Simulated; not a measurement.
# Preparing NbPO5 (P4/nmm) as a host crystal, part 2 of 3

Before any defect goes in: NbPO5 (P4/nmm) at rest, and how it screens a charge.

Plane-wave PAW DFT, PBEsol; relaxation of the host's cell and atoms (the session's first sound run).

So far: The structure; Host cell relaxation. The relaxed cell has a = 6.448, c = 4.073 Å (conventional setting).

## Step 3: Dielectric tensors of the host

The response to a uniform electric field gives the electronic dielectric tensor.

This step: plane-wave PAW DFPT, PBEsol; dielectric tensors, Born charges and zone-centre modes of the host.

Contents of eps/input.yaml:

```yaml
crystal:
  lattice:
    - [6.448344443, 0.0, 0.0]
    - [0.0, 6.448344443, 0.0]
    - [0.0, 0.0, 4.0730391254]
  atoms:
    - { symbol: Nb, position: [0.5, 0.0, 0.2214138807] }
    - { symbol: Nb, position: [0.0, 0.5, 0.7785861193] }
    - { symbol: P, position: [0.0, 0.0, 0.5] }
    - { symbol: P, position: [0.5, 0.5, 0.5] }
    - { symbol: O, position: [0.0, 0.8049163147, 0.7163046423] }
    - { symbol: O, position: [0.0, 0.1950836853, 0.7163046423] }
    - { symbol: O, position: [0.0, 0.5, 0.2128988282] }
    - { symbol: O, position: [0.5, 0.0, 0.7871011718] }
    - { symbol: O, position: [0.6950836853, 0.5, 0.7163046423] }
    - { symbol: O, position: [0.3049163147, 0.5, 0.7163046423] }
    - { symbol: O, position: [0.1950836853, 0.0, 0.2836953577] }
    - { symbol: O, position: [0.5, 0.3049163147, 0.2836953577] }
    - { symbol: O, position: [0.5, 0.6950836853, 0.2836953577] }
    - { symbol: O, position: [0.8049163147, 0.0, 0.2836953577] }
basis:
  ecutwfc: 420
hamiltonian:
  xc: pbesol
kpoints:
  mp_grid: { grid: [4, 4, 6] }
scf:
  occupations: { method: fixed }
  max_iter: 100
phonons:
  method: dfpt
  dielectric: true
  rigid_motions: translations
```

The run is started by

```bash
> dft run input.yaml --threads 8 --pin off --max-ram 14131MiB --backend cpu --events-out ev --progress --plain --runs-dir out
```

Numbers of over 12 decimals in the logs are rounded to 6 here.

The log of the run:

```text
[...]
Crystal: 14 atoms, lattice volume = 169.362 Å³
Basis set: ecut = 420 eV, 3345 PW (Γ), exchange–correlation on 96×96×60 points (8 copies of the dense FFT grid, shifted against one another)
Bands: 62, of which v1, the nominal top of the filled ones, is band 48 counted from 1 (47 counted from 0)
Symmetry: 16 space group operations
k-points: 52 of 96 (irreducible under 1 space group operation, time reversal used)
[...]
SCF iter   1: F=—  HF=-16089.424249 eV  |F-HF|=—  |Δ(HF+E_count)|=         —  Δρ=1.54e-2  dr2=3.33e-1  ethr=1.77e-3  ⟨swp⟩=5.0  Hψ=12794  notcnv=0  defer=573
[...]
SCF iter  10: F=-16089.348936 eV  HF=-16089.348936 eV  |F-HF|=2.91e-11  |Δ(HF+E_count)|=   1.10e-9  Δρ=1.21e-7  dr2=3.17e-11  ethr=1.00e-12  ⟨swp⟩=20.2  Hψ=24612  notcnv=0
SCF 1 converged in 10 iterations: F = -16089.348936 eV  dr2 = 3.17e-11
[...]
DFPT response loops at Γ: preconditioner auto → Resta (q_TF=auto, 2.482 Å⁻¹)  ε∞=4.3 (no band partly filled); β = 1.00, the filter's whole step (`scf.mixing.beta` (0.50) is not read by the response loops at its default; [...]
── the response to a field inside a basis, on 4×4×6 k-points: an SCF that follows is theirs, and a resumed run solves both again ──
Bands: 49, of which v1, the nominal top of the filled ones, is band 48 counted from 1 (47 counted from 0)
k-points: 9 of 96
[...]
Eigensolver: Dense (9 Hₖ)
SCF iter   1: F=—  HF=-16088.950050 eV  |F-HF|=—  |Δ(HF+E_count)|=         —  Δρ=6.22e-4  dr2=1.75e-4  ethr=1.00e-1
[...]
SCF iter   6: F=-16088.950162 eV  HF=-16088.950162 eV  |F-HF|=6.89e-8  |Δ(HF+E_count)|=   3.11e-7  Δρ=4.53e-6  dr2=5.59e-8  ethr=5.19e-10
SCF 1 converged in 6 iterations: F = -16088.950162 eV  dr2 = 5.59e-8
[...]
SCF converged after 10 iterations
Free energy (F): -16089.348936 eV
[...]
Internal energy: -16089.348936 eV  (E = F + TS)
E sigma→0 (E₀):  -16089.348936 eV
Fermi energy:    5.596607 eV
[...]
--- Band table (eV; the first three rows and the last of 52) ---
[...]
[... further k-points left out ...]
--- Phonons (Γ-DFPT): 9 representative perturbations + reference, on 52 of 96 k-points (Σ response iterations 35) ---
  k mesh reduced under 1 symmetry operation, with k and −k counted as one. Each operation leaves every solved perturbation unchanged. A smaller set is not considered because the run solves the response to a homogeneous field
  ASR residual: 5.133e-5 → 0.000e0 eV/Å²; symmetrization residual: 5.995e-6 eV/Å²
  ASR residual per site (eV/Å²): 5.13e-5 5.13e-5 9.39e-6 9.39e-6 3.90e-5 3.90e-5 4.57e-5 4.57e-5 3.90e-5 3.90e-5 3.90e-5 3.90e-5 3.90e-5 3.90e-5
  Γ frequencies (cm⁻¹): 0.00 0.00 0.00 29.84 104.59 104.59 152.73 166.53 194.44 194.44 220.04 220.04 245.39 270.90 275.10 275.10 278.10 278.10 331.75 331.75 350.64 363.87 363.87 426.94 436.30 443.81 561.49 561.49 579.36 579.36 581.29 593.89 732.01 732.19 [...]
  ε∞ (high-frequency dielectric tensor):
        4.215562     0.000000     0.000000
        0.000000     4.215562     0.000000
        0.000000     0.000000     4.064490
  ε⁰ (static dielectric tensor: ions relaxed, cell fixed):
       14.191894    -0.000000    -0.000000
       -0.000000    14.191894    -0.000000
       -0.000000    -0.000000     7.805154
  ε⁰ − ε∞ (ionic part):
        9.976331    -0.000000    -0.000000
       -0.000000     9.976331    -0.000000
       -0.000000    -0.000000     3.740663
  softest optical mode at Γ: 29.84 cm⁻¹; the repairs (sum rule, projections) moved no ω² at Γ by more than (2.29 cm⁻¹)²
  Born effective charges Z* (e; rows j = field, columns β = displacement):
    site 0:
         6.40360    0.00000   -0.00000
         0.00000    6.40360    0.00000
        -0.00000    0.00000    6.34349
    site 1:
         6.40360    0.00000   -0.00000
         0.00000    6.40360    0.00000
        -0.00000    0.00000    6.34349
    site 2:
         5.75165    0.00000   -0.00000
         0.00000    5.75165    0.00000
        -0.00000   -0.00000    3.50246
    site 3:
         5.75165    0.00000   -0.00000
         0.00000    5.75165    0.00000
        -0.00000    0.00000    3.50246
    site 4:
        -1.28652    0.00000   -0.00000
        -0.00000   -4.35646    1.15422
        -0.00000    0.69623   -1.28200
    site 5:
        -1.28652   -0.00000   -0.00000
        -0.00000   -4.35646   -1.15422
        -0.00000   -0.69623   -1.28200
    site 6:
        -0.86930    0.00000   -0.00000
         0.00000   -0.86930    0.00000
        -0.00000    0.00000   -4.71794
    site 7:
        -0.86930    0.00000   -0.00000
         0.00000   -0.86930    0.00000
        -0.00000    0.00000   -4.71794
    site 8:
        -4.35646    0.00000   -1.15422
         0.00000   -1.28652    0.00000
        -0.69623    0.00000   -1.28200
    site 9:
        -4.35646    0.00000    1.15422
         0.00000   -1.28652    0.00000
         0.69623    0.00000   -1.28200
    site 10:
        -4.35646    0.00000    1.15422
[...]
site 11:
[...]
site 12:
[...]
site 13:
[...]
Z* charge neutrality: 4.728e-2 e pre-enforcement
  solved inside a basis spanned on kpoints, on 4×4×6 k-points, its susceptibility summed on 6×6×8: ε∞ is read to err by 2.1e-2, Z* by 4.9e-2 e (field_mesh: kpoints solves on kpoints); Z* is corrected for what the basis lacks
  optical modes at Γ without the LO–TO term, one row a degenerate level:
      ω (cm⁻¹)  modes    IR ((D/Å)²/amu)
[...]
optical modes at Γ + LO–TO along q̂ = [1.0000, 0.0000, 0.0000]:
      ω (cm⁻¹)  modes    IR ((D/Å)²/amu)
[...]
optical modes at Γ + LO–TO along q̂ = [0.0000, 1.0000, 0.0000]:
      ω (cm⁻¹)  modes    IR ((D/Å)²/amu)
[...]
optical modes at Γ + LO–TO along q̂ = [0.0000, 0.0000, 1.0000]:
      ω (cm⁻¹)  modes    IR ((D/Å)²/amu)
[...]
561.49      2             1.5397
        579.36      2             0.0000
        581.29      1             0.0000
        609.37      1             2.1854
        732.19      1             0.0000
        886.95      1            70.5295
        959.97      1             0.0000
        986.34      2           275.1856
        988.74      2             0.0000
       1055.91      1             0.0000
       1080.37      1             0.0000
       1200.97      1            52.7381
```

Run time: 2.3 min. Hardware: 8 threads of Arm Neoverse V2, shared host; peak memory 2.6 GiB.

The column dr2 measures how far the density is from self-consistency, as an energy; F and HF (Harris–Foulkes) agree once it is small.

Electronic dielectric tensor:

```
4.22 0.00 0.00
0.00 4.22 0.00
0.00 0.00 4.06
```

Static dielectric tensor:

```
14.19  0.00  0.00
 0.00 14.19  0.00
 0.00  0.00  7.81
```

The principal values of the electronic dielectric tensor are 4.06, 4.22 and 4.22. The principal values of the static dielectric tensor are 7.81, 14.19 and 14.19.

## Step 4: Defect free supercell on its symmetric sites

This cell, the one that will hold the defects, is built from the relaxed host. It is run at the k-points of the defect runs; forces that show here come from the change of settings, chiefly the coarser sampling.

This step: plane-wave PAW DFT, PBEsol; single point of the defect-free supercell.

System of this step: NbPO5. It takes space group P4/nmm (No. 129, tetragonal). Conventional cell: a = 6.448 Å, b = 6.448 Å, c = 4.073 Å, α = 90.00°, β = 90.00°, γ = 90.00°. Nearest to Nb lie 5 O at 1.77 to 1.98 Å. Nearest to P lie 4 O at 1.54 Å. O has 1 P at 1.54 Å and 1 Nb at 1.98 Å nearest. O has 1 Nb at 1.77 Å nearest. Farther neighbours and most contacts between anions are not listed.

Contents of pristine.point/input.yaml:

```yaml
crystal:
  lattice:
    - [0.0, 6.448344443, 4.0730391254]
    - [6.448344443, 0.0, 4.0730391254]
    - [6.448344443, 6.448344443, 0.0]
  atoms:
    - { symbol: Nb, position: [0.3607069403, 0.8607069403, 0.6392930597] }
    - { symbol: Nb, position: [0.8607069403, 0.3607069403, 0.1392930597] }
    - { symbol: Nb, position: [0.1392930597, 0.6392930597, 0.3607069403] }
    - { symbol: Nb, position: [0.6392930597, 0.1392930597, 0.8607069403] }
    - { symbol: P, position: [0.25, 0.25, 0.75] }
    - { symbol: P, position: [0.75, 0.75, 0.25] }
    - { symbol: P, position: [0.25, 0.25, 0.25] }
    - { symbol: P, position: [0.75, 0.75, 0.75] }
    - { symbol: O, position: [0.2606104785, 0.4556941638, 0.5443058362] }
    - { symbol: O, position: [0.7606104785, 0.9556941638, 0.0443058362] }
    - { symbol: O, position: [0.4556941638, 0.2606104785, 0.7393895215] }
    - { symbol: O, position: [0.9556941638, 0.7606104785, 0.2393895215] }
    - { symbol: O, position: [0.3564494141, 0.8564494141, 0.1435505859] }
    - { symbol: O, position: [0.8564494141, 0.3564494141, 0.6435505859] }
    - { symbol: O, position: [0.1435505859, 0.6435505859, 0.8564494141] }
    - { symbol: O, position: [0.6435505859, 0.1435505859, 0.3564494141] }
    - { symbol: O, position: [0.2606104785, 0.4556941638, 0.2393895215] }
    - { symbol: O, position: [0.7606104785, 0.9556941638, 0.7393895215] }
    - { symbol: O, position: [0.4556941638, 0.2606104785, 0.0443058362] }
    - { symbol: O, position: [0.9556941638, 0.7606104785, 0.5443058362] }
    - { symbol: O, position: [0.0443058362, 0.2393895215, 0.9556941638] }
    - { symbol: O, position: [0.5443058362, 0.7393895215, 0.4556941638] }
    - { symbol: O, position: [0.0443058362, 0.2393895215, 0.2606104785] }
    - { symbol: O, position: [0.5443058362, 0.7393895215, 0.7606104785] }
    - { symbol: O, position: [0.2393895215, 0.0443058362, 0.4556941638] }
    - { symbol: O, position: [0.7393895215, 0.5443058362, 0.9556941638] }
    - { symbol: O, position: [0.2393895215, 0.0443058362, 0.7606104785] }
    - { symbol: O, position: [0.7393895215, 0.5443058362, 0.2606104785] }
basis:
  ecutwfc: 420
  xc_grid: 2
hamiltonian:
  xc: pbesol
kpoints:
  mp_grid: { grid: [1, 1, 1] }
scf:
  occupations: { method: fermi_dirac, width: 0.01 }
  max_iter: 80
output:
  forces: true
```

The log of the run:

```text
[...]
Crystal: 28 atoms, lattice volume = 338.723 Å³
Basis set: ecut = 420 eV, 6633 PW (Γ), exchange–correlation on 108×108×128 points (8 copies of the dense FFT grid, shifted against one another)
Bands: 124, of which v1, the nominal top of the filled ones, is band 96 counted from 1 (95 counted from 0)
Symmetry: 32 space group operations
[...]
k-points: 1
[...]
SCF iter   1: F=—  HF=-32178.535213 eV  |F-HF|=—  |Δ(HF+E_count)|=         —  Δρ=1.69e-2  dr2=7.94e-1  ethr=1.77e-3  ⟨swp⟩=6.0  Hψ=569  notcnv=0  defer=12
[...]
SCF iter   8: F=-32178.347838 eV  HF=-32178.347838 eV  |F-HF|=4.24e-8  |Δ(HF+E_count)|=   5.77e-7  Δρ=3.45e-6  dr2=4.19e-8  ethr=1.76e-10  ⟨swp⟩=5.0  Hψ=421  notcnv=0
SCF 1 converged in 8 iterations: F = -32178.347838 eV  dr2 = 4.19e-8
[...]
SCF converged after 8 iterations
Free energy (F): -32178.347838 eV
[...]
Internal energy: -32178.347838 eV  (E = F + TS)
E sigma→0 (E₀):  -32178.347838 eV
Fermi energy:    7.331775 eV
[...]
--- Forces (eV/Å), atoms counted from 1 ---
  atom   1  Nb     0.00000000     0.00000000    -0.72843711
  atom   2  Nb     0.00000000     0.00000000    -0.72843711
  atom   3  Nb     0.00000000     0.00000000     0.72843711
  atom   4  Nb     0.00000000     0.00000000     0.72843711
  atom   5  P      0.00000000    -0.00000000     0.00000000
  atom   6  P      0.00000000    -0.00000000     0.00000000
  atom   7  P      0.00000000    -0.00000000     0.00000000
  atom   8  P      0.00000000    -0.00000000     0.00000000
  atom   9  O      0.00000000     0.04154339    -0.20676453
  atom  10  O      0.00000000     0.04154339    -0.20676453
  atom  11  O      0.00000000    -0.04154339    -0.20676453
  atom  12  O      0.00000000    -0.04154339    -0.20676453
  atom  13  O      0.00000000    -0.00000000    -0.17120138
  atom  14  O      0.00000000     0.00000000    -0.17120138
  atom  15  O      0.00000000     0.00000000     0.17120138
  atom  16  O      0.00000000    -0.00000000     0.17120138
  atom  17  O     -0.04154339    -0.00000000    -0.20676453
  atom  18  O     -0.04154339    -0.00000000    -0.20676453
  atom  19  O      0.04154339    -0.00000000    -0.20676453
  atom  20  O      0.04154339     0.00000000    -0.20676453
  atom  21  O     -0.04154339     0.00000000     0.20676453
  atom  22  O     -0.04154339    -0.00000000     0.20676453
  atom  23  O      0.00000000     0.04154339     0.20676453
  atom  24  O      0.00000000     0.04154339     0.20676453
  atom  25  O      0.00000000    -0.04154339     0.20676453
  atom  26  O      0.00000000    -0.04154339     0.20676453
  atom  27  O      0.04154339     0.00000000     0.20676453
  atom  28  O      0.04154339     0.00000000     0.20676453
  max |Σ_I F_I| component: 1.67e-16 eV/Å
```

Run time: 1.2 s. Hardware: 8 threads; peak memory 0.5 GiB.

Force (size) by element, in eV/Å:

| element | atoms | mean | spread (r.m.s.) | least | largest |
| --- | --- | --- | --- | --- | --- |
| Nb | 4 | 0.728 | 0.000 | 0.728 | 0.728 |
| P | 4 | 0.000 | 0.000 | 0.000 | 0.000 |
| O | 20 | 0.203 | 0.016 | 0.171 | 0.211 |

The atoms with the largest values:

| atom | x, y, z (Å) | force (eV/Å) |
| --- | --- | --- |
| Nb1 | 9.67, 6.45, 4.97 | 0.000, 0.000, -0.728 |
| Nb2 | 3.22, 6.45, 4.97 | 0.000, 0.000, -0.728 |
| Nb3 | 6.45, 3.22, 3.17 | 0.000, 0.000, 0.728 |
| Nb4 | 6.45, 9.67, 3.17 | 0.000, 0.000, 0.728 |
| O28 | 5.19, 6.45, 5.23 | 0.042, 0.000, 0.207 |
| O27 | 5.19, 6.45, 1.16 | 0.042, 0.000, 0.207 |
| O10 | 6.45, 5.19, 6.99 | 0.000, 0.042, -0.207 |
| O11 | 6.45, 7.71, 2.92 | 0.000, -0.042, -0.207 |

Forces of up to 0.73 eV/Å remain, so this geometry is not at rest at this level.

(Continued in part 3 of 3.)

[Logs are printed without paths, hosts, clocks, repeated set-up lines and the standing remarks that a program may print on its own settings, such as how far it seeks lower states.]

[Hosts, paths, dates, database ids (printed as entryN), source tags and the programs' standing remarks are cut or masked in the printed files.]

[Runs of the host that timed out are not shown.]

[For some hosts the program warned that the k-mesh of the response run may be too coarse for force constants and the static dielectric constant; such warnings are not always shown.]
